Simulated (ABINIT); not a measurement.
# ZrSiS (P4/nmm): zone-centre phonons, part 2 of 2

Aim: the zone-centre modes of ZrSiS (P4/nmm).

ABINIT 10.8.3; DFT LDA, scalar-relativistic, plane waves, PseudoDojo norm-conserving pseudopotentials.

So far. Step 4 (Self-consistent run for the response): The cell stands at -0.25 GPa: the relaxation ran with a smoothed and higher cutoff and on another k mesh. Step 5 (Zone-centre response): The acoustic modes at Γ come out as far as 6.5 cm⁻¹ from zero, where they should vanish, a small numerical error. The relaxed cell has a = 3.501, c = 7.959 Å (conventional setting).

### Step 6. Zone-centre analysis

anaddb reads the merged derivatives and imposes the acoustic sum rule.

File anaddb.abi:

```
ddb_filepath "gamma_DDB"
output_file "anaddb.abo"
outdata_prefix "anaddb"
asr 1
chneut 1
enunit 2
eivec 1
nph1l 1
qph1l 0.0 0.0 0.0 1.0
```

File mrgddb.in:

```
gamma_DDB
merged
2
dfpt_gammao_DDB
gso_DDB
```

Command:

```
> mrgddb < mrgddb.in > mrgddb.log
> OMP_NUM_THREADS=1 anaddb anaddb.abi > anaddb.log
```

anaddb.abo, the main output file:

```text
[banners, grids, parts of the stress and lines that vanish by symmetry left out]
-outvars_anaddb: echo values of input variables ----------------------

 Miscellaneous information :
      enunit         2
       eivec         1
         asr         1
 First list of wavevector (reduced coord.) :
       nph1l         1
       qph1l
                     0.00000000E+00  0.00000000E+00  0.00000000E+00    1.000E+00

================================================================================

 read the DDB information and perform some checks

  ==== Info on the Cryst% object ====
 Real(R)+Recip(G) space primitive vectors, cartesian coordinates (Bohr,Bohr^-1):
 R(1)=  6.6156424  0.0000000  0.0000000  G(1)=  0.1511569  0.0000000  0.0000000
 R(2)=  0.0000000  6.6156424  0.0000000  G(2)=  0.0000000  0.1511569  0.0000000
 R(3)=  0.0000000  0.0000000 15.0400592  G(3)=  0.0000000  0.0000000  0.0664891
 Unit cell volume ucvol=  6.5825412E+02 bohr^3
 Angles (23,13,12)=  9.00000000E+01  9.00000000E+01  9.00000000E+01 degrees
 Time-reversal symmetry is present
 Reduced atomic positions [iatom, xred, symbol]:
    1)    0.0000000  0.5000000  0.2713984  Zr
    2)    0.5000000  0.0000000  0.7286016  Zr
    3)    0.0000000  0.0000000  0.0000000  Si
    4)    0.5000000  0.5000000  0.0000000  Si
    5)    0.0000000  0.5000000  0.6203843   S
    6)    0.5000000  0.0000000  0.3796157   S

 DDB file with 3 blocks has been read.

================================================================================

 Treat the first list of vectors

  Phonon wavevector (reduced coordinates) :  0.00000  0.00000  0.00000
 Phonon energies in Hartree :
  -2.817940E-08 -2.788585E-08  0.000000E+00  6.181503E-04  6.181503E-04
   9.043737E-04  9.043737E-04  9.694977E-04  1.293110E-03  1.344583E-03
   1.344583E-03  1.347065E-03  1.401996E-03  1.497438E-03  1.497438E-03
   1.586515E-03  1.646348E-03  1.646348E-03
 Phonon energies in meV     :
- -7.668004E-04 -7.588127E-04  0.000000E+00  1.682073E+01  1.682073E+01
-  2.460926E+01  2.460926E+01  2.638138E+01  3.518731E+01  3.658798E+01
-  3.658798E+01  3.665552E+01  3.815026E+01  4.074736E+01  4.074736E+01
-  4.317126E+01  4.479940E+01  4.479940E+01
 Phonon frequencies in cm-1    :
- -6.184663E-03 -6.120237E-03  0.000000E+00  1.356683E+02  1.356683E+02
-  1.984871E+02  1.984871E+02  2.127802E+02  2.838048E+02  2.951020E+02
-  2.951020E+02  2.956467E+02  3.077026E+02  3.286497E+02  3.286497E+02
-  3.481997E+02  3.613316E+02  3.613316E+02
 Phonon frequencies in Thz     :
- -1.854115E-04 -1.834801E-04  0.000000E+00  4.067234E+00  4.067234E+00
-  5.950493E+00  5.950493E+00  6.378989E+00  8.508253E+00  8.846934E+00
-  8.846934E+00  8.863264E+00  9.224692E+00  9.852669E+00  9.852669E+00
-  1.043876E+01  1.083245E+01  1.083245E+01
 Phonon energies in Kelvin  :
- -8.898349E-03 -8.805655E-03  0.000000E+00  1.951964E+02  1.951964E+02
-  2.855786E+02  2.855786E+02  3.061432E+02  4.083317E+02  4.245859E+02
-  4.245859E+02  4.253696E+02  4.427154E+02  4.728535E+02  4.728535E+02
-  5.009817E+02  5.198755E+02  5.198755E+02

 Eigendisplacements
 (will be given, for each mode : in cartesian coordinates
   for each atom the real part of the displacement vector,
   then the imaginary part of the displacement vector - absolute values smaller than 1.0d-7 are set to zero)
  Mode number    1   Energy   -2.817940E-08
 Attention : low frequency mode.
   (Could be unstable or acoustic mode)
-  1  0.00000000E+00  1.34611543E-03  0.00000000E+00
-     0.00000000E+00  0.00000000E+00  0.00000000E+00
-  2  0.00000000E+00  1.34611543E-03  0.00000000E+00
-     0.00000000E+00  0.00000000E+00  0.00000000E+00
-  3  0.00000000E+00  1.34611373E-03  0.00000000E+00
-     0.00000000E+00  0.00000000E+00  0.00000000E+00
-  4  0.00000000E+00  1.34611373E-03  0.00000000E+00
-     0.00000000E+00  0.00000000E+00  0.00000000E+00
-  5  0.00000000E+00  1.34604162E-03  0.00000000E+00
-     0.00000000E+00  0.00000000E+00  0.00000000E+00
-  6  0.00000000E+00  1.34604162E-03  0.00000000E+00
-     0.00000000E+00  0.00000000E+00  0.00000000E+00
  Mode number    2   Energy   -2.788585E-08
 Attention : low frequency mode.
   (Could be unstable or acoustic mode)
-  1  1.34611543E-03  0.00000000E+00  0.00000000E+00
-     0.00000000E+00  0.00000000E+00  0.00000000E+00
-  2  1.34611543E-03  0.00000000E+00  0.00000000E+00
-     0.00000000E+00  0.00000000E+00  0.00000000E+00
-  3  1.34611373E-03  0.00000000E+00  0.00000000E+00
-     0.00000000E+00  0.00000000E+00  0.00000000E+00
-  4  1.34611373E-03  0.00000000E+00  0.00000000E+00
-     0.00000000E+00  0.00000000E+00  0.00000000E+00
-  5  1.34604162E-03  0.00000000E+00  0.00000000E+00
-     0.00000000E+00  0.00000000E+00  0.00000000E+00
-  6  1.34604162E-03  0.00000000E+00  0.00000000E+00
-     0.00000000E+00  0.00000000E+00  0.00000000E+00
  Mode number    3   Energy    0.000000E+00
 Attention : low frequency mode.
   (Could be unstable or acoustic mode)
-  1  0.00000000E+00  0.00000000E+00 -1.34609845E-03
-     0.00000000E+00  0.00000000E+00  0.00000000E+00
-  2  0.00000000E+00  0.00000000E+00 -1.34609845E-03
-     0.00000000E+00  0.00000000E+00  0.00000000E+00
-  3  0.00000000E+00  0.00000000E+00 -1.34610371E-03
-     0.00000000E+00  0.00000000E+00  0.00000000E+00
-  4  0.00000000E+00  0.00000000E+00 -1.34610371E-03
-     0.00000000E+00  0.00000000E+00  0.00000000E+00
-  5  0.00000000E+00  0.00000000E+00 -1.34609868E-03
-     0.00000000E+00  0.00000000E+00  0.00000000E+00
-  6  0.00000000E+00  0.00000000E+00 -1.34609868E-03
-     0.00000000E+00  0.00000000E+00  0.00000000E+00
  Mode number    4   Energy    6.181503E-04
-  1  0.00000000E+00 -1.57548366E-03  0.00000000E+00
-     0.00000000E+00  0.00000000E+00  0.00000000E+00
-  2  0.00000000E+00  1.57548366E-03  0.00000000E+00
-     0.00000000E+00  0.00000000E+00  0.00000000E+00
-  3  0.00000000E+00 -2.71748449E-04  0.00000000E+00
-     0.00000000E+00  0.00000000E+00  0.00000000E+00
-  4  0.00000000E+00  2.71748449E-04  0.00000000E+00
-     0.00000000E+00  0.00000000E+00  0.00000000E+00
-  5  0.00000000E+00  1.19491298E-03  0.00000000E+00
-     0.00000000E+00  0.00000000E+00  0.00000000E+00
-  6  0.00000000E+00 -1.19491298E-03  0.00000000E+00
-     0.00000000E+00  0.00000000E+00  0.00000000E+00
[...]
-  1  1.57548366E-03  0.00000000E+00  0.00000000E+00
-     0.00000000E+00  0.00000000E+00  0.00000000E+00
-  2 -1.57548366E-03  0.00000000E+00  0.00000000E+00
-     0.00000000E+00  0.00000000E+00  0.00000000E+00
-  3 -2.71748449E-04  0.00000000E+00  0.00000000E+00
-     0.00000000E+00  0.00000000E+00  0.00000000E+00
-  4  2.71748449E-04  0.00000000E+00  0.00000000E+00
-     0.00000000E+00  0.00000000E+00  0.00000000E+00
-  5 -1.19491298E-03  0.00000000E+00  0.00000000E+00
-     0.00000000E+00  0.00000000E+00  0.00000000E+00
-  6  1.19491298E-03  0.00000000E+00  0.00000000E+00
-     0.00000000E+00  0.00000000E+00  0.00000000E+00
[...]
-  1  0.00000000E+00 -4.47026726E-04  0.00000000E+00
-     0.00000000E+00  0.00000000E+00  0.00000000E+00
-  2  0.00000000E+00 -4.47026726E-04  0.00000000E+00
-     0.00000000E+00  0.00000000E+00  0.00000000E+00
-  3  0.00000000E+00  2.76011316E-03  0.00000000E+00
-     0.00000000E+00  0.00000000E+00  0.00000000E+00
-  4  0.00000000E+00  2.76011316E-03  0.00000000E+00
-     0.00000000E+00  0.00000000E+00  0.00000000E+00
-  5  0.00000000E+00 -1.14580893E-03  0.00000000E+00
-     0.00000000E+00  0.00000000E+00  0.00000000E+00
-  6  0.00000000E+00 -1.14580893E-03  0.00000000E+00
-     0.00000000E+00  0.00000000E+00  0.00000000E+00
[...]
-  1  4.47026726E-04  0.00000000E+00  0.00000000E+00
-     0.00000000E+00  0.00000000E+00  0.00000000E+00
-  2  4.47026726E-04  0.00000000E+00  0.00000000E+00
-     0.00000000E+00  0.00000000E+00  0.00000000E+00
-  3 -2.76011316E-03  0.00000000E+00  0.00000000E+00
-     0.00000000E+00  0.00000000E+00  0.00000000E+00
-  4 -2.76011316E-03  0.00000000E+00  0.00000000E+00
-     0.00000000E+00  0.00000000E+00  0.00000000E+00
-  5  1.14580893E-03  0.00000000E+00  0.00000000E+00
-     0.00000000E+00  0.00000000E+00  0.00000000E+00
-  6  1.14580893E-03  0.00000000E+00  0.00000000E+00
-     0.00000000E+00  0.00000000E+00  0.00000000E+00
[...]
;  1  0.00000000E+00  0.00000000E+00  1.60738956E-03
;     0.00000000E+00  0.00000000E+00  0.00000000E+00
;  2  0.00000000E+00  0.00000000E+00 -1.60738956E-03
;     0.00000000E+00  0.00000000E+00  0.00000000E+00
;  3  0.00000000E+00  0.00000000E+00  0.00000000E+00
;     0.00000000E+00  0.00000000E+00  0.00000000E+00
;  4  0.00000000E+00  0.00000000E+00  0.00000000E+00
;     0.00000000E+00  0.00000000E+00  0.00000000E+00
[...]
-  1  0.00000000E+00 -9.97453956E-04  0.00000000E+00
-     0.00000000E+00  0.00000000E+00  0.00000000E+00
-  2  0.00000000E+00 -9.97453956E-04  0.00000000E+00
-     0.00000000E+00  0.00000000E+00  0.00000000E+00
-  3  0.00000000E+00  5.79655938E-04  0.00000000E+00
-     0.00000000E+00  0.00000000E+00  0.00000000E+00
-  4  0.00000000E+00  5.79655938E-04  0.00000000E+00
-     0.00000000E+00  0.00000000E+00  0.00000000E+00
-  5  0.00000000E+00  2.33006706E-03  0.00000000E+00
-     0.00000000E+00  0.00000000E+00  0.00000000E+00
-  6  0.00000000E+00  2.33006706E-03  0.00000000E+00
-     0.00000000E+00  0.00000000E+00  0.00000000E+00
[...]
-  1  9.97453956E-04  0.00000000E+00  0.00000000E+00
-     0.00000000E+00  0.00000000E+00  0.00000000E+00
-  2  9.97453956E-04  0.00000000E+00  0.00000000E+00
-     0.00000000E+00  0.00000000E+00  0.00000000E+00
-  3 -5.79655938E-04  0.00000000E+00  0.00000000E+00
-     0.00000000E+00  0.00000000E+00  0.00000000E+00
-  4 -5.79655938E-04  0.00000000E+00  0.00000000E+00
-     0.00000000E+00  0.00000000E+00  0.00000000E+00
-  5 -2.33006706E-03  0.00000000E+00  0.00000000E+00
-     0.00000000E+00  0.00000000E+00  0.00000000E+00
-  6 -2.33006706E-03  0.00000000E+00  0.00000000E+00
-     0.00000000E+00  0.00000000E+00  0.00000000E+00
[...]
-  1  0.00000000E+00  6.27132285E-04  0.00000000E+00
-     0.00000000E+00  0.00000000E+00  0.00000000E+00
-  2  0.00000000E+00 -6.27132285E-04  0.00000000E+00
-     0.00000000E+00  0.00000000E+00  0.00000000E+00
-  3  0.00000000E+00  1.01754162E-03  0.00000000E+00
-     0.00000000E+00  0.00000000E+00  0.00000000E+00
-  4  0.00000000E+00 -1.01754162E-03  0.00000000E+00
-     0.00000000E+00  0.00000000E+00  0.00000000E+00
-  5  0.00000000E+00  2.55502989E-03  0.00000000E+00
-     0.00000000E+00  0.00000000E+00  0.00000000E+00
-  6  0.00000000E+00 -2.55502989E-03  0.00000000E+00
-     0.00000000E+00  0.00000000E+00  0.00000000E+00
[...]
-  1  6.27132285E-04  0.00000000E+00  0.00000000E+00
-     0.00000000E+00  0.00000000E+00  0.00000000E+00
-  2 -6.27132285E-04  0.00000000E+00  0.00000000E+00
-     0.00000000E+00  0.00000000E+00  0.00000000E+00
-  3 -1.01754162E-03  0.00000000E+00  0.00000000E+00
-     0.00000000E+00  0.00000000E+00  0.00000000E+00
-  4  1.01754162E-03  0.00000000E+00  0.00000000E+00
-     0.00000000E+00  0.00000000E+00  0.00000000E+00
-  5  2.55502989E-03  0.00000000E+00  0.00000000E+00
-     0.00000000E+00  0.00000000E+00  0.00000000E+00
-  6 -2.55502989E-03  0.00000000E+00  0.00000000E+00
-     0.00000000E+00  0.00000000E+00  0.00000000E+00
[...]
;  5  0.00000000E+00  0.00000000E+00 -2.39187988E-04
;     0.00000000E+00  0.00000000E+00  0.00000000E+00
;  6  0.00000000E+00  0.00000000E+00 -2.39187988E-04
;     0.00000000E+00  0.00000000E+00  0.00000000E+00
  Mode number   17   Energy    1.646348E-03
-  1  0.00000000E+00  3.62395337E-04  0.00000000E+00
-     0.00000000E+00  0.00000000E+00  0.00000000E+00
-  2  0.00000000E+00 -3.62395337E-04  0.00000000E+00
-     0.00000000E+00  0.00000000E+00  0.00000000E+00
-  3  1.40799718E-07 -2.94227968E-03  0.00000000E+00
-     0.00000000E+00  0.00000000E+00  0.00000000E+00
-  4 -1.40799718E-07  2.94227968E-03  0.00000000E+00
-     0.00000000E+00  0.00000000E+00  0.00000000E+00
-  5  0.00000000E+00  7.73255348E-04  0.00000000E+00
-     0.00000000E+00  0.00000000E+00  0.00000000E+00
-  6  0.00000000E+00 -7.73255348E-04  0.00000000E+00
-     0.00000000E+00  0.00000000E+00  0.00000000E+00
  Mode number   18   Energy    1.646348E-03
-  1  3.62395337E-04  0.00000000E+00  0.00000000E+00
-     0.00000000E+00  0.00000000E+00  0.00000000E+00
-  2 -3.62395337E-04  0.00000000E+00  0.00000000E+00
-     0.00000000E+00  0.00000000E+00  0.00000000E+00
-  3  2.94227968E-03  1.40799718E-07  0.00000000E+00
-     0.00000000E+00  0.00000000E+00  0.00000000E+00
-  4 -2.94227968E-03 -1.40799718E-07  0.00000000E+00
-     0.00000000E+00  0.00000000E+00  0.00000000E+00
-  5  7.73255348E-04  0.00000000E+00  0.00000000E+00
-     0.00000000E+00  0.00000000E+00  0.00000000E+00
-  6 -7.73255348E-04  0.00000000E+00  0.00000000E+00
-     0.00000000E+00  0.00000000E+00  0.00000000E+00

 Analysis of degeneracies and characters (maximum tolerance=1.00E-06 a.u.)
 For each vibration mode, or group of modes if degenerate,
 the characters are given for each symmetry operation (see the list in the log file).
 Symmetry characters of vibration mode #   1
       degenerate with vibration modes #   2 to    3
  3.0 -3.0 -1.0  1.0 -1.0  1.0 -1.0  1.0  1.0 -1.0 -1.0  1.0  1.0 -1.0 -1.0  1.0
 Symmetry characters of vibration mode #   4
        degenerate with vibration mode #   5
  2.0  2.0 -0.0  0.0 -2.0 -2.0  0.0  0.0 -0.0 -0.0  0.0  0.0  0.0  0.0 -0.0 -0.0
 Symmetry characters of vibration mode #   6
        degenerate with vibration mode #   7
  2.0 -2.0  0.0  0.0 -2.0  2.0 -0.0  0.0  0.0 -0.0 -0.0  0.0 -0.0  0.0  0.0 -0.0
 Symmetry characters of vibration mode #   8
  1.0  1.0  1.0  1.0  1.0  1.0  1.0  1.0  1.0  1.0  1.0  1.0  1.0  1.0  1.0  1.0
[...]
degenerate with vibration mode #  11
[...]
degenerate with vibration mode #  15
[...]
Symmetry characters of vibration mode #  16
  1.0 -1.0 -1.0  1.0  1.0 -1.0 -1.0  1.0  1.0 -1.0 -1.0  1.0  1.0 -1.0 -1.0  1.0
 Symmetry characters of vibration mode #  17
        degenerate with vibration mode #  18
  2.0  2.0  0.0  0.0 -2.0 -2.0 -0.0 -0.0 -0.0 -0.0 -0.0 -0.0  0.0  0.0  0.0  0.0
-
```

Wall time 0.5 s (1 thread of Arm Neoverse V2, shared host).

Numbers from this step:

```
lowest optical zone-centre mode : 135.7 cm⁻¹
```

No LO-TO term; unit eigenvectors of the mass-weighted matrix, from anaddb's displacements. Modes at Γ, with each element's share of the kinetic energy:

| mode | frequency (cm⁻¹) | Zr % | Si % | S % |
| --- | --- | --- | --- | --- |
| 1 | 0.0 | 60 | 19 | 21 |
| 2 | 0.0 | 60 | 19 | 21 |
| 3 | 0.0 | 60 | 19 | 21 |
| 4 | 135.7 | 83 | 1 | 17 |
| 5 | 135.7 | 83 | 1 | 17 |
| 6 | 198.5 | 7 | 78 | 15 |
| 7 | 198.5 | 7 | 78 | 15 |
| 8 | 212.8 | 86 | 0 | 14 |
| 9 | 283.8 | 13 | 9 | 78 |
| 10 | 295.1 | 33 | 3 | 63 |
| 11 | 295.1 | 33 | 3 | 63 |
| 12 | 295.6 | 14 | 0 | 86 |
| 13 | 307.7 | 0 | 100 | 0 |
| 14 | 328.6 | 13 | 11 | 76 |
| 15 | 328.6 | 13 | 11 | 76 |
| 16 | 348.2 | 27 | 72 | 1 |
| 17 | 361.3 | 4 | 89 | 7 |
| 18 | 361.3 | 4 | 89 | 7 |

Displacements in mode 4 (135.7 cm⁻¹), the largest set to 1:
```
Zr1  0.00 -1.00  0.00
Zr2  0.00  1.00  0.00
Si3  0.00 -0.17  0.00
Si4  0.00  0.17  0.00
S5   0.00  0.76  0.00
S6   0.00 -0.76  0.00
```

Displacements in mode 12 (295.6 cm⁻¹), the largest set to 1:
```
Zr1  0.00  0.00  0.24
Zr2  0.00  0.00 -0.24
Si3  0.00  0.00  0.00
Si4  0.00  0.00  0.00
S5   0.00  0.00  1.00
S6   0.00  0.00 -1.00
```

The rule moves no optical mode by more than 0.3 cm⁻¹.

### Step 7. What came out

| Property | Result |
| --- | --- |
| space group after relaxation | P4/nmm |
| volume per atom | 16.3 Å³ |
| highest optical zone-centre mode (no LO-TO term) | 361.3 cm⁻¹ |
| lowest optical zone-centre mode | 135.7 cm⁻¹ |
| imaginary optical modes at the zone centre (no q mesh in this session) | none |

In words: At the LDA level the optical modes of ZrSiS (P4/nmm) at the zone centre run from 136 to 361 cm⁻¹. These are harmonic frequencies at zero temperature: anharmonic shifts and linewidths and thermal expansion are left out. In a metal the frequencies hang on the k mesh and the smearing, most of all near Kohn anomalies.

[Host names and launcher messages were left out of these logs when they were recorded.]

[Logs are printed without paths, hosts, clocks, repeated set-up lines and the standing remarks that a program may print on its own settings, such as how far it seeks lower states.]

[Hosts, paths, dates, database ids (printed as entryN), source tags and the programs' standing remarks are cut or masked in the printed files.]
